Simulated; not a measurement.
**CaI2 (model structure): convergence and level of theory in optics**

Aim: to see which settings the spectrum of CaI2 (model structure) depends on, and what each costs. The cell was made here by substitution or stacking, whether or not such a phase is known.

Calculated with an electronic-structure code; DFT, PBE, plane-wave PAW, default files, scalar-relativistic, independent-particle optical response without local fields.

This is a report of a sequence of runs, with most program output left out.

### 1. The structure

The cell holds 3 atoms: 2 I and 1 Ca. Cell: a = 4.451 Å, b = 4.451 Å, c = 31.197 Å, α = 90.0°, β = 90.0°, γ = 120.0°. All Mg replaced by Ca in a single layer of MgI2. Vacuum lies along c. The height across the vacuum is the one that the program set for its solve, not the one typed.

### 2. Relaxation

Spectra hang on bond lengths, so the cell is first brought to its minimum.

This step: DFT, PBE, plane-wave PAW, default files, scalar-relativistic, relaxation.

input.yaml

```yaml
crystal:
  lattice:
    - [4.45124105, 0.0, 0.0]
    - [-2.22562053, 3.85488783, 0.0]
    - [0.0, 0.0, 19.44]
  atoms:
    - { symbol: I, position: [0.0, 0.0, 0.59512901] }
    - { symbol: I, position: [0.66666667, 0.33333333, 0.40487099] }
    - { symbol: Ca, position: [0.33333333, 0.66666667, 0.5] }
  periodic: [true, true, false]
kpoints:
  mp_grid: { grid: [7, 7, 1] }
scf:
  occupations: { method: fermi_dirac, width: 0.05 }
hamiltonian:
  xc: pbe
  pseudopotentials: { kind: paw }
output:
  forces: true
  stress: true
relax:
  f_tol: 0.02
  max_steps: 50
  cell: {}
```

On the command line:

```
$ dft run input.yaml --threads 4 --pin off --max-ram 8192MiB --backend cpu --events-out ev --progress --plain --runs-dir out
```

Run time: 9.5 s. Hardware: 4 threads of Arm Neoverse V2, shared host; peak memory 0.82 GiB; 34 s of CPU time.

With the open boundary the program solves in a cell lengthened to 31.2 Å along the normal; volumes below are of that cell.

The steps of the relaxation:

| step | energy less that of the first step (eV) | largest force component (eV/Å) | volume (Å³) |
| --- | --- | --- | --- |
| 1 | 0.0000 | 0.1530 | 535.31 |
| 2 | -0.0125 | 0.0400 | 543.69 |
| 3 | -0.0147 | 0.0278 | 548.04 |
| 4 | -0.0165 | 0.0008 | 557.01 |
| 5* | -0.0169 | 0.0008 | 557.01 |

Relaxation steps marked * repeat the geometry before them on a plane-wave basis chosen anew for their cell, so energy and pressure can jump there.

The run keeps the 12 symmetry operations that it works with, so distortions that break them were not tested.

| cell as run | before | after | change |
| --- | --- | --- | --- |
| a (Å) | 4.451 | 4.541 | +2.0 % |
| b (Å) | 4.451 | 4.541 | +2.0 % |

The atoms that moved most (Å, along periodic axes as changes of fractional coordinates times the final cell, across vacuum about the mean position):

| atom | dx | dy | dz | length |
| --- | --- | --- | --- | --- |
| I2 | 0.000 | 0.000 | 0.085 | 0.085 |
| I1 | 0.000 | 0.000 | -0.085 | 0.085 |

The relaxed structure:

```cif
data_structure
_symmetry_space_group_name_H-M 'P 1'
_symmetry_Int_Tables_number 1
_cell_length_a 4.5405
_cell_length_b 4.5405
_cell_length_c 31.1972
_cell_angle_alpha 90.000
_cell_angle_beta 90.000
_cell_angle_gamma 120.000
_cell_volume 557.01
loop_
_atom_site_label
_atom_site_type_symbol
_atom_site_fract_x
_atom_site_fract_y
_atom_site_fract_z
_atom_site_occupancy
I1 I 0.00000 0.00000 0.36811 1
I2 I 0.66667 0.33333 0.25502 1
Ca3 Ca 0.33333 0.66667 0.31157 1
```

The relaxation ends with a largest force component of 7.7e-4 eV/Å.

### 3. Spectrum

The spectrum is a sum over vertical transitions between filled and empty bands at the fixed density, so many empty bands are needed.

This step: DFT, PBE, plane-wave PAW, default files, scalar-relativistic, independent-particle optical response without local fields.

input.yaml

```yaml
crystal:
  lattice:
    - [4.5405305464, 2.9e-09, 0.0]
    - [-2.2702652757, 3.9322147983, 0.0]
    - [0.0, 0.0, 18.53]
  atoms:
    - { symbol: I, position: [0.0, 0.0, 0.5952052484] }
    - { symbol: I, position: [0.6666666667, 0.3333333333, 0.4047947516] }
    - { symbol: Ca, position: [0.3333333333, 0.6666666667, 0.5] }
kpoints:
  mp_grid: { grid: [7, 7, 1] }
scf:
  occupations: { method: fixed }
hamiltonian:
  xc: pbe
  pseudopotentials: { kind: paw }
output:
  optics:
    e_range: [0, 15]
    de: 0.05
    sigma: 0.05
    nscf_kmesh: { grid: [12, 12, 1] }
    bands: { spectra_wanted_up_to: 15 }
```

The job ended after 39 s (4 threads; peak memory 1.3 GiB).

Read-outs, printed or worked out from the files:

* static polarisability along x: 1.798 Å
* onset (0.5 % absorbance, or the direct gap if higher): 4.409 eV
* strongest absorbance peak: 6.608 eV
* peak absorbance: 18.54 %
* least direct gap on the mesh: 4.409 eV
* bands summed: 81
* spectra valid up to: 19.58 eV
* program's estimate of the k-sum error in Im epsilon: 0.06 %
* electrons in the f-sum: 24.07

The absorbance of the free sheet, E ∥ x or y has structure finer than the step of the table below, so its rows give means over 0.5 eV, whole bins alone (the curve runs from 0 to 15 eV). Peaks (eV: height): 4.60: 17.5, 5.55: 12.4, 6.00: 16.3, 6.60: 18.5, 7.95: 11.4, 9.55: 10.7, 10.05: 12.1.

Absorbance of the free sheet, E ∥ x or y against photon energy; means over each step:

| photon energy (eV) | absorbance of the free sheet, E ∥ x or y (%) |
| --- | --- |
| 4.0 | 0 |
| 4.5 | 7.73 |
| 5.0 | 7.59 |
| 5.5 | 8.76 |
| 6.0 | 13.3 |
| 6.5 | 14.1 |
| 7.0 | 13.6 |
| 7.5 | 9.88 |
| 8.0 | 9.91 |
| 8.5 | 8.10 |
| 9.0 | 9.44 |
| 9.5 | 9.50 |
| 10.0 | 10.0 |
| 10.5 | 5.93 |
| 11.0 | 6.33 |
| 11.5 | 4.83 |
| 12.0 | 3.87 |
| 12.5 | 3.67 |
| 13.0 | 4.52 |
| 13.5 | 3.26 |
| 14.0 | 2.94 |
| 14.5 | 3.28 |

### 4. Open boundary along the normal

A sheet's results per area should not hang on the cell's height; this step tests that.

input.yaml: that of step 3 with these lines changed.

```diff
@@ -9,2 +9,3 @@
     - { symbol: Ca, position: [0.3333333333, 0.6666666667, 0.5] }
+  periodic: [true, true, false]
 kpoints:
```

Run time: 79 s. Hardware: 4 threads; peak memory 1.7 GiB.

This step gave:

```
peak absorbance        : 18.53 %
bands summed           : 102
spectra valid up to    : 19.99 eV
electrons in the f-sum : 24.50
```

The absorbance of the free sheet has structure finer than the step of the table below, so its rows give means over 0.25 eV, whole bins alone (the curve runs from 0 to 15 eV). Peaks (eV: height): base run 4.600: 17.5, 5.550: 12.4, 6.000: 16.3, 6.600: 18.5, 7.950: 11.4, 9.550: 10.7, 10.050: 12.1; open boundary along the normal 4.600: 17.5, 5.550: 12.4, 6.000: 16.3, 6.600: 18.5, 8.000: 11.4, 8.850: 11.6, 10.100: 12.4.

The runs together. The absorbance of the free sheet by photon energy; means over each step:

| photon energy (eV) | base run (%) | open boundary along the normal (%) |
| --- | --- | --- |
| 4.00 | 0 | 0 |
| 4.25 | 0.0425 | 0.0426 |
| 4.50 | 8.95 | 8.95 |
| 4.75 | 11.0 | 11.0 |
| 5.00 | 7.35 | 7.35 |
| 5.25 | 6.22 | 6.23 |
| 5.50 | 9.66 | 9.67 |
| 5.75 | 10.2 | 10.2 |
| 6.00 | 14.3 | 14.3 |
| 6.25 | 12.8 | 12.8 |
| 6.50 | 14.6 | 14.6 |
| 6.75 | 14.9 | 14.8 |
| 7.00 | 14.1 | 14.2 |
| 7.25 | 11.7 | 11.7 |
| 7.50 | 9.61 | 9.80 |
| 7.75 | 9.07 | 9.24 |
| 8.00 | 10.4 | 10.4 |
| 8.25 | 9.68 | 9.37 |
| 8.50 | 6.97 | 7.32 |
| 8.75 | 9.07 | 8.97 |
| 9.00 | 9.16 | 8.77 |
| 9.25 | 9.61 | 10.1 |
| 9.50 | 9.85 | 9.48 |
| 9.75 | 8.73 | 9.06 |
| 10.00 | 10.7 | 10.2 |
| 10.25 | 9.43 | 9.34 |
| 10.50 | 4.86 | 5.34 |
| 10.75 | 7.04 | 7.95 |
| 11.00 | 6.06 | 5.27 |
| 11.25 | 5.10 | 5.03 |
| 11.50 | 4.75 | 4.67 |
| 11.75 | 3.93 | 3.78 |
| 12.00 | 3.79 | 3.84 |
| 12.25 | 3.69 | 3.79 |
| 12.50 | 3.60 | 3.18 |
| 12.75 | 4.35 | 4.66 |
| 13.00 | 4.73 | 4.70 |
| 13.25 | 3.80 | 4.02 |
| 13.50 | 3.34 | 3.38 |
| 13.75 | 3.04 | 3.15 |
| 14.00 | 2.88 | 2.92 |
| 14.25 | 2.68 | 2.89 |
| 14.50 | 3.44 | 3.01 |
| 14.75 | 3.43 | 3.35 |

The static polarisability stays at 1.80 Å, the least direct gap stays at 4.41 eV, the onset stays at 4.41 eV and the strongest peak stays at 6.61 eV, at 2.0 times the base run's time.

### 5. Line width, 0.03 eV

The broadening is typed; it stands in for lifetimes and for the finite mesh, and it sets peak heights.

input.yaml: that of step 4 with these lines changed.

```diff
@@ -9,3 +9,2 @@
     - { symbol: Ca, position: [0.3333333333, 0.6666666667, 0.5] }
-  periodic: [true, true, false]
 kpoints:
@@ -21,3 +20,3 @@
     de: 0.05
-    sigma: 0.05
+    sigma: 0.03
     nscf_kmesh: { grid: [12, 12, 1] }
```

Run time: 39 s. Hardware: 4 threads; peak memory 1.2 GiB.

Numbers from this step:

```
strongest absorbance peak                           : 6.606 eV
peak absorbance                                     : 19.75 %
bands summed                                        : 80
spectra valid up to                                 : 19.56 eV
program's estimate of the k-sum error in Im epsilon : 0.09 %
electrons in the f-sum                              : 23.93
```

The absorbance of the free sheet has structure finer than the step of the table below, so its rows give means over 0.5 eV, whole bins alone (the curve runs from 0 to 15 eV). Peaks (eV: height): base run 4.60: 17.5, 5.55: 12.4, 6.00: 16.3, 6.60: 18.5, 7.95: 11.4, 9.55: 10.7, 10.05: 12.1; line width, 0.03 eV 4.60: 18.6, 5.55: 13.5, 6.00: 17.1, 6.60: 19.7, 8.00: 11.8, 9.55: 11.0, 10.05: 12.3.

The runs together. Table of absorbance of the free sheet by photon energy; means over each step:

| photon energy (eV) | base run (%) | line width, 0.03 eV (%) |
| --- | --- | --- |
| 4.0 | 0 | 0 |
| 4.5 | 7.73 | 7.69 |
| 5.0 | 7.59 | 7.57 |
| 5.5 | 8.76 | 8.73 |
| 6.0 | 13.3 | 13.3 |
| 6.5 | 14.1 | 14.1 |
| 7.0 | 13.6 | 13.6 |
| 7.5 | 9.88 | 9.88 |
| 8.0 | 9.91 | 9.91 |
| 8.5 | 8.10 | 8.10 |
| 9.0 | 9.44 | 9.44 |
| 9.5 | 9.50 | 9.49 |
| 10.0 | 10.0 | 10.0 |
| 10.5 | 5.93 | 5.89 |
| 11.0 | 6.33 | 6.34 |
| 11.5 | 4.83 | 4.83 |
| 12.0 | 3.87 | 3.88 |
| 12.5 | 3.67 | 3.65 |
| 13.0 | 4.52 | 4.53 |
| 13.5 | 3.26 | 3.25 |
| 14.0 | 2.94 | 2.94 |
| 14.5 | 3.28 | 3.29 |

The static polarisability stays at 1.80 Å, the least direct gap stays at 4.41 eV, the onset stays at 4.41 eV and the strongest peak stays at 6.61 eV, at about the same cost.

### 6. Another setting tried

In this try the input is made faulty on purpose, to show what that does.

input.yaml: that of step 5 with these lines changed.

```diff
@@ -13,2 +13,3 @@
   occupations: { method: fixed }
+  max_iter: 60
 hamiltonian:
@@ -20,4 +21,5 @@
     de: 0.05
-    sigma: 0.03
+    sigma: 0.05
     nscf_kmesh: { grid: [12, 12, 1] }
     bands: { spectra_wanted_up_to: 15 }
+    intersmear: true
```

It took 0.02 s on 4 threads; peak memory 0.023 GiB.

The run ended with an error.

The program's message: “Error: YAML parse error: error: line 25 column 5: unknown field `intersmear`, expected one of e_range, de, sigma, scheme, scissors, drude_damping, nscf_kmesh, kdotp_interpolation, bands, direct_gap_fl …”

The change that led to it: output.optics.intersmear = true.

The base run's input doesn't have this fault.

### 7. Scissors of 0.8 eV

A scissors shift moves all empty bands up rigidly, as a cheap stand-in for the quasiparticle correction.

input.yaml: that of step 6 with these lines changed.

```diff
@@ -13,3 +13,2 @@
   occupations: { method: fixed }
-  max_iter: 60
 hamiltonian:
@@ -22,4 +21,4 @@
     sigma: 0.05
+    scissors: 0.8
     nscf_kmesh: { grid: [12, 12, 1] }
     bands: { spectra_wanted_up_to: 15 }
-    intersmear: true
```

The job ended after 38 s (4 threads; peak memory 1.4 GiB).

This step gave:

- static polarisability along x: 1.611 Å
- onset (0.5 % absorbance, or the direct gap if higher): 5.209 eV
- strongest absorbance peak: 7.408 eV
- peak absorbance: 20.28 %
- least direct gap on the mesh: 5.209 eV
- bands summed: 75
- spectra valid up to: 19.34 eV
- program's estimate of the k-sum error in Im epsilon: 0.07 %
- electrons in the f-sum: 23.28

The absorbance of the free sheet has structure finer than the step of the table below, so its rows give means over 0.5 eV, whole bins alone (the curve runs from 0 to 15 eV). Peaks (eV: height): base run 4.60: 17.5, 5.55: 12.4, 6.00: 16.3, 6.60: 18.5, 7.95: 11.4, 9.55: 10.7, 10.05: 12.1; scissors of 0.8 eV 5.40: 19.9, 6.35: 13.9, 6.80: 18.1, 7.40: 20.2, 8.75: 12.4, 10.35: 11.5, 10.85: 12.9.

The runs together. The absorbance of the free sheet by photon energy; means over each step:

| photon energy (eV) | base run (%) | scissors of 0.8 eV (%) |
| --- | --- | --- |
| 4.0 | 0 | 0 |
| 4.5 | 7.73 | 0 |
| 5.0 | 7.59 | 0.222 |
| 5.5 | 8.76 | 12.6 |
| 6.0 | 13.3 | 7.58 |
| 6.5 | 14.1 | 12.0 |
| 7.0 | 13.6 | 15.0 |
| 7.5 | 9.88 | 16.5 |
| 8.0 | 9.91 | 13.6 |
| 8.5 | 8.10 | 10.3 |
| 9.0 | 9.44 | 10.6 |
| 9.5 | 9.50 | 8.82 |
| 10.0 | 10.0 | 10.1 |
| 10.5 | 5.93 | 9.98 |
| 11.0 | 6.33 | 10.3 |
| 11.5 | 4.83 | 6.71 |
| 12.0 | 3.87 | 5.52 |
| 12.5 | 3.67 | 4.32 |
| 13.0 | 4.52 | 3.83 |
| 13.5 | 3.26 | 4.50 |
| 14.0 | 2.94 | 4.29 |
| 14.5 | 3.28 | 3.34 |

The static polarisability goes from 1.80 to 1.61 Å, the least direct gap goes from 4.41 to 5.21 eV, the onset goes from 4.41 to 5.21 eV and the strongest peak goes from 6.61 to 7.41 eV, at about the same cost.

### 8. Functional r2SCAN

r2SCAN is a meta-GGA; through the kinetic-energy density it tends to open gaps somewhat over a GGA.

This step: DFT, r2SCAN, plane-wave PAW, default files, scalar-relativistic, independent-particle optical response without local fields.

input.yaml: that of step 7 with these lines changed.

```diff
@@ -14,3 +14,3 @@
 hamiltonian:
-  xc: pbe
+  xc: r2scan
   pseudopotentials: { kind: paw }
@@ -21,3 +21,2 @@
     sigma: 0.05
-    scissors: 0.8
     nscf_kmesh: { grid: [12, 12, 1] }
```

The job ended after 79 s (4 threads; peak memory 1.9 GiB).

This step gave:

```
static polarisability along x                         : 1.572 Å
onset (0.5 % absorbance, or the direct gap if higher) : 4.922 eV
strongest absorbance peak                             : 7.659 eV
peak absorbance                                       : 17.67 %
least direct gap on the mesh                          : 4.922 eV
bands summed                                          : 78
spectra valid up to                                   : 19.86 eV
electrons in the f-sum                                : 24.90
```

The absorbance of the free sheet has structure finer than the step of the table below, so its rows give means over 0.5 eV, whole bins alone (the curve runs from 0 to 15 eV). Peaks (eV: height): base run 4.60: 17.5, 5.55: 12.4, 6.00: 16.3, 6.60: 18.5, 7.95: 11.4, 9.55: 10.7, 10.05: 12.1; functional r2SCAN 5.15: 15.1, 6.75: 14.5, 7.25: 17.2, 7.65: 17.6, 9.40: 11.5, 10.75: 11.9, 11.60: 11.4.

The runs together. The absorbance of the free sheet by photon energy; means over each step:

| photon energy (eV) | base run (%) | functional r2SCAN (%) |
| --- | --- | --- |
| 4.0 | 0 | 0 |
| 4.5 | 7.73 | 0 |
| 5.0 | 7.59 | 6.64 |
| 5.5 | 8.76 | 7.84 |
| 6.0 | 13.3 | 7.63 |
| 6.5 | 14.1 | 12.7 |
| 7.0 | 13.6 | 13.5 |
| 7.5 | 9.88 | 15.0 |
| 8.0 | 9.91 | 11.5 |
| 8.5 | 8.10 | 9.68 |
| 9.0 | 9.44 | 9.49 |
| 9.5 | 9.50 | 9.45 |
| 10.0 | 10.0 | 9.65 |
| 10.5 | 5.93 | 10.1 |
| 11.0 | 6.33 | 8.89 |
| 11.5 | 4.83 | 7.09 |
| 12.0 | 3.87 | 5.45 |
| 12.5 | 3.67 | 4.31 |
| 13.0 | 4.52 | 3.78 |
| 13.5 | 3.26 | 4.54 |
| 14.0 | 2.94 | 4.32 |
| 14.5 | 3.28 | 3.44 |

The static polarisability goes from 1.80 to 1.57 Å, the least direct gap goes from 4.41 to 4.92 eV, the onset goes from 4.41 to 4.92 eV and the strongest peak goes from 6.61 to 7.66 eV, at 2.0 times the base run's time.

### 9. Cost and result

Missteps, static runs and runs along another axis are left out of this table.

Times are for 4 threads of Arm Neoverse V2, shared host. The runs compared:

| no. | run | static polarisability along x (Å) | onset (0.5 % absorbance, or the direct gap if higher) (eV) | strongest absorbance peak (eV) | time | memory (GiB) |
| --- | --- | --- | --- | --- | --- | --- |
| 1 | spectrum | 1.798 | 4.409 | 6.608 | 39 s | 1.3 |
| 2 | open boundary along the normal | 1.798 | 4.409 | 6.608 | 79 s | 1.7 |
| 3 | line width, 0.03 eV | 1.798 | 4.409 | 6.606 | 39 s | 1.2 |
| 4 | scissors of 0.8 eV | 1.611 | 5.209 | 7.408 | 38 s | 1.4 |
| 5 | functional r2SCAN | 1.572 | 4.922 | 7.659 | 79 s | 1.9 |

### 10. Results

* static polarisability along x: 1.80 Å
* onset (0.5 % absorbance, or the direct gap if higher): 4.41 eV
* strongest absorbance peak: 6.61 eV
* peak absorbance: 18.5 %

In words: The static polarisability, missteps apart, moves most in “functional r2SCAN” (-13 %) and “scissors of 0.8 eV” (-10 %). It changes by under 1 % in “line width, 0.03 eV” and “open boundary along the normal”. In the base run the highest peak of the absorbance is 18.5 % of normally incident light, at 6.61 eV (E ∥ x, up to 15 eV). Across the runs of step 9 the static polarisability along x runs from 1.57 Å (functional r2SCAN) to 1.80 Å (open boundary along the normal), while the wall time spans a factor of 2.1. Excitons and phonon-assisted transitions are missing, and so are local fields; PBE gaps are as a rule too small, which pulls the onset down and the polarisability up. In the base run ε includes the program's bounded estimate of what the bands above those summed add. Spin-orbit coupling is left out although heavy atoms are present. In the base run the cell is 18.5 Å high, and the in-plane polarisability is (ε − 1) times that height over 4π; a run in another cell uses its own height.

[Logs are printed without paths, hosts, clocks, repeated set-up lines and the standing remarks that a program may print on its own settings, such as how far it seeks lower states.]

[Hosts, paths, dates, database ids (printed as entryN), source tags and the programs' standing remarks are cut or masked in the printed files.]
